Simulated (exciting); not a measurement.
# Core excitons at the F K edge of CaF2 (Fluorite), part 3 of 3

How far do the exchange and direct terms reshape the F K edge of CaF2 (Fluorite)? The measurement to meet: F K-edge XANES, fluorescence yield on CaF2 powder, reported in Investigation of per- and polyfluoroalkyl substances (PFAS) in soils and sewage sludges by fluorine K-edge XANES spectroscopy and combustion ion chromatography (pmc:8989862, 2021), with white line at 688 eV, first feature above at 691.3 eV and second feature above at 694.7 eV.

exciting sodium; X-ray absorption, core-level Bethe-Salpeter equation, exchange and statically screened direct term, Tamm-Dancoff, all-electron LAPW+lo PBE.

So far. Step 5 (Independent particles): Maxima (height): 1.3 eV (0.31), 3.7 eV (0.59), 7.6 eV (0.33), 10.1 eV (0.41) and 18.1 eV (0.33); 1 lower ones aren't listed. The spectrum differs from the singlet run by 82 % r.m.s. Moving the earlier curve by +3.3 eV leaves 44 %. The highest maximum lies at 3.7 eV (0.59), against -1.6 eV (1.00). Step 6 (Exchange alone): Maxima (height): 1.3 eV (0.30), 3.7 eV (0.58), 7.6 eV (0.33), 10.1 eV (0.41) and 18.2 eV (0.34); 1 lower ones aren't listed.

## Step 8: Coarser mesh

Changed against the first singlet run: k mesh from 5×5×5 to 3×3×3.

The input, input.xml:

```
<input>
  <title>CaF2</title>
  <structure speciespath="." autormt="false" epslat="1.0e-5">
    <crystal>
      <basevect>0.0000000000 5.1608420454 5.1608420454</basevect>
      <basevect>5.1608420454 0.0000000000 5.1608420454</basevect>
      <basevect>5.1608420454 5.1608420454 0.0000000000</basevect>
    </crystal>
    <species speciesfile="Ca.xml" rmt="2.464">
      <atom coord="0.0000000000 0.0000000000 0.0000000000"/>
    </species>
    <species speciesfile="F.xml" rmt="1.871">
      <atom coord="0.7500000000 0.7500000000 0.7500000000"/>
      <atom coord="0.2500000000 0.2500000000 0.2500000000"/>
    </species>
  </structure>
  <groundstate do="skip" xctype="GGA_PBE" ngridk="4 4 4" rgkmax="7" gmaxvr="14" nempty="8" swidth="0.001" maxscl="100" epsengy="1e-5"/>
  <xs xstype="BSE" ngridk="3 3 3" ngridq="3 3 3" vkloff="0.097 0.273 0.493" rgkmax="7" nempty="26" gqmax="3" lmaxapwwf="5" lmaxemat="2" broad="0.01654" tevout="true">
    <energywindow intv="23.753 25.370" points="439"/>
    <screening screentype="full" nempty="43"/>
    <BSE xas="true" xasspecies="2" xasatom="1" xasedge="K" bsetype="singlet" nstlxas="1 22"/>
    <qpointset>
      <qpoint>0 0 0</qpoint>
    </qpointset>
    <plan>
      <doonly task="xsgeneigvec"/>
      <doonly task="writepmatxs"/>
      <doonly task="scrgeneigvec"/>
      <doonly task="scrwritepmat"/>
      <doonly task="screen"/>
      <doonly task="scrcoulint"/>
      <doonly task="exccoulint"/>
    </plan>
  </xs>
</input>
```

The input, input.xml for the last start (plan only):

```
  <plan>
    <doonly task="bse"/>
  </plan>
```

Started as:

```
OMP_NUM_THREADS=1 mpirun -n 4 exciting
OMP_NUM_THREADS=4 exciting
```

Numbers of over 12 decimals in the logs are rounded to 6 here.

Log:

```text
| EXCITING SODIUM started for task xsgeneigvec ( 301)                          =
One-shot GS runs for BSE calculations
One-shot GS runs for k+qmt/2 grids
Info(xsgeneigvec): Generating eigenvectors for Q-point      1
Info(xsgeneigvec): Generation of eigenvectors finished
| EXCITING SODIUM started for task writepmatxs ( 320)                          =
Info(writepmatxs): Momentum matrix elements finished
| EXCITING SODIUM started for task scrgeneigvec ( 401)                         =
One-shot GS runs for BSE calculations
One-shot GS runs for k+qmt/2 grids
[...]
Info(setup_bse_block): Setting up RR part of hamiltonian
Info(setup_bse_block): Singlet spin state
Info(bse): Diagonalizing RR Hamiltonian (TDA)
Info(bse): Invoking Lapack routine ZHEEVR
      1188 eigen solutions found in the interval:
         i1=       1 i2=    1188
Info(bse): Writing excition energies and oscillator strengths to text file.
Info(makespectrum_dist): Making spectrum using formula for coupling with time reversed AR basis.
Info(makespectrum_dist): Using formalism for vanishing momentum transfer.
Info(writederived): Writing quantities derived from the macroscopic dielectric function.
Info(bselauncher): Spectrum finished for iqmt=  1
Info(bselauncher): All done for BSE type singlet
```

Elapsed: 1.9 min, on 4 MPI ranks of Arm Neoverse V1, shared host.

These settings are cheaper. The spectrum differs from the singlet run by 7 % r.m.s. The first bright state moves from -1.59 to -1.55 eV. The lowest bare transition of this run lies at 0.53 eV, against 0.20. A coarse mesh samples few band energies, and it inflates the long-range part of the attraction.

| E (eV) | first run | this run |
| --- | --- | --- |
| -5.0 | 0.03 | 0.03 |
| -4.0 | 0.05 | 0.04 |
| -3.0 | 0.11 | 0.10 |
| -2.0 | 0.56 | 0.49 |
| -1.0 | 0.47 | 0.51 |
| 0.0 | 0.75 | 0.68 |
| 1.0 | 0.40 | 0.43 |
| 2.0 | 0.22 | 0.23 |
| 3.0 | 0.22 | 0.22 |
| 4.0 | 0.27 | 0.25 |
| 5.0 | 0.46 | 0.44 |
| 6.0 | 0.27 | 0.29 |
| 7.0 | 0.24 | 0.24 |
| 8.0 | 0.28 | 0.34 |
| 9.0 | 0.22 | 0.19 |
| 10.0 | 0.17 | 0.17 |
| 11.0 | 0.16 | 0.15 |
| 12.0 | 0.18 | 0.18 |
| 13.0 | 0.21 | 0.21 |
| 14.0 | 0.17 | 0.17 |
| 15.0 | 0.18 | 0.19 |
| 16.0 | 0.16 | 0.17 |
| 17.0 | 0.14 | 0.13 |
| 18.0 | 0.11 | 0.11 |
| 19.0 | 0.09 | 0.09 |
| 20.0 | 0.06 | 0.07 |
| 21.0 | 0.06 | 0.07 |
| 22.0 | 0.06 | 0.07 |
| 23.0 | 0.09 | 0.10 |
| 24.0 | 0.14 | 0.14 |

## Step 9: The levels of theory side by side

| level | curve passes 0.15 (eV) | highest maximum (eV) | its height |
| --- | --- | --- | --- |
| IP | 0.7 | 3.7 | 0.59 |
| RPA | 0.7 | 3.7 | 0.58 |
| singlet | -2.7 | -1.6 | 1.00 |

| E (eV) | IP | RPA | singlet |
| --- | --- | --- | --- |
| -5.0 | 0.01 | 0.01 | 0.03 |
| -4.0 | 0.01 | 0.01 | 0.05 |
| -3.0 | 0.01 | 0.01 | 0.11 |
| -2.0 | 0.02 | 0.02 | 0.56 |
| -1.0 | 0.03 | 0.02 | 0.47 |
| 0.0 | 0.06 | 0.06 | 0.75 |
| 1.0 | 0.25 | 0.24 | 0.40 |
| 2.0 | 0.25 | 0.25 | 0.22 |
| 3.0 | 0.37 | 0.36 | 0.22 |
| 4.0 | 0.49 | 0.49 | 0.27 |
| 5.0 | 0.21 | 0.21 | 0.46 |
| 6.0 | 0.17 | 0.17 | 0.27 |
| 7.0 | 0.28 | 0.27 | 0.24 |
| 8.0 | 0.31 | 0.31 | 0.28 |
| 9.0 | 0.28 | 0.28 | 0.22 |
| 10.0 | 0.40 | 0.40 | 0.17 |
| 11.0 | 0.34 | 0.35 | 0.16 |
| 12.0 | 0.26 | 0.26 | 0.18 |
| 13.0 | 0.21 | 0.22 | 0.21 |
| 14.0 | 0.22 | 0.22 | 0.17 |
| 15.0 | 0.24 | 0.25 | 0.18 |
| 16.0 | 0.24 | 0.24 | 0.16 |
| 17.0 | 0.28 | 0.28 | 0.14 |
| 18.0 | 0.33 | 0.34 | 0.11 |
| 19.0 | 0.26 | 0.27 | 0.09 |
| 20.0 | 0.21 | 0.21 | 0.06 |
| 21.0 | 0.13 | 0.14 | 0.06 |
| 22.0 | 0.11 | 0.11 | 0.06 |
| 23.0 | 0.09 | 0.09 | 0.09 |
| 24.0 | 0.11 | 0.11 | 0.14 |

## Step 10: Against the measurement

The computed energies are raised by 31.2 eV, which puts the computed line on the measured white line. Each other feature is matched to a computed maximum within 0.8 eV or a fifth of its distance from that line, whichever is more; this matching is ours and leans towards agreement, and the line to align on was chosen with computed spectra in view. The paper's table may not list every feature of the spectrum.

| feature | measured (eV) | BSE (eV) | its height | difference (eV) |
| --- | --- | --- | --- | --- |
| white line | 688 | 688.0 | 1.00 | set |
| first feature above | 691.3 | none; nearest 689.8 |  |  |
| second feature above | 694.7 | 694.5 | 0.46 | -0.2 |

## Step 11: What came out

```
absorber and edge   : F K, atom 2
surroundings        : 4 Ca at 2.37 Å (tetrahedral, site symmetry -43m)
first bright state  : -1.59 eV from the Kohn–Sham onset, on this mesh
highest maximum     : -1.6 eV
cost of the BSE run : 15 min on 4 MPI ranks of Arm Neoverse V1, shared host; the last task ran on as many threads
```

In words: Against pmc:8989862, the one separation that can be compared is off by -0.2 eV; no computed maximum stands for the first feature above. Is a core exciton bound? Yes on this mesh: the first bright state (over 5 % of the brightest) lies at -1.59 eV from the Kohn–Sham onset and at -1.79 eV from the lowest bare transition of its own mesh; weaker or dark states reach down to -1.78 eV. Changing the cutoff of the screened term (bohr⁻¹) from 3 to 4 alters the spectrum by 7 % r.m.s. Exchange alone changes the independent-particle spectrum by 1.5 % r.m.s. A mesh of 125 points doesn't converge binding energies. Exchange and the short-range direct term aren't converged in the kernel cutoff. The zero comes from the unshifted 4×4×4 ground-state mesh; it is exact only where the band minimum lies on that mesh. The Kohn–Sham onset, 658 eV, is no photon energy: the scale needs a rigid shift. Bands and screening come from semilocal DFT, whose small gap overscreens. Vibrations and energy-dependent lifetimes are left out. The structure is a published determination, not relaxed.

[Banner, clock and machine lines of the logs are left out without a mark of their own.]

[Logs are printed without paths, hosts, clocks, repeated set-up lines and the standing remarks that a program may print on its own settings, such as how far it seeks lower states.]

[Hosts, paths, dates, database ids (printed as entryN), source tags and the programs' standing remarks are cut or masked in the printed files.]
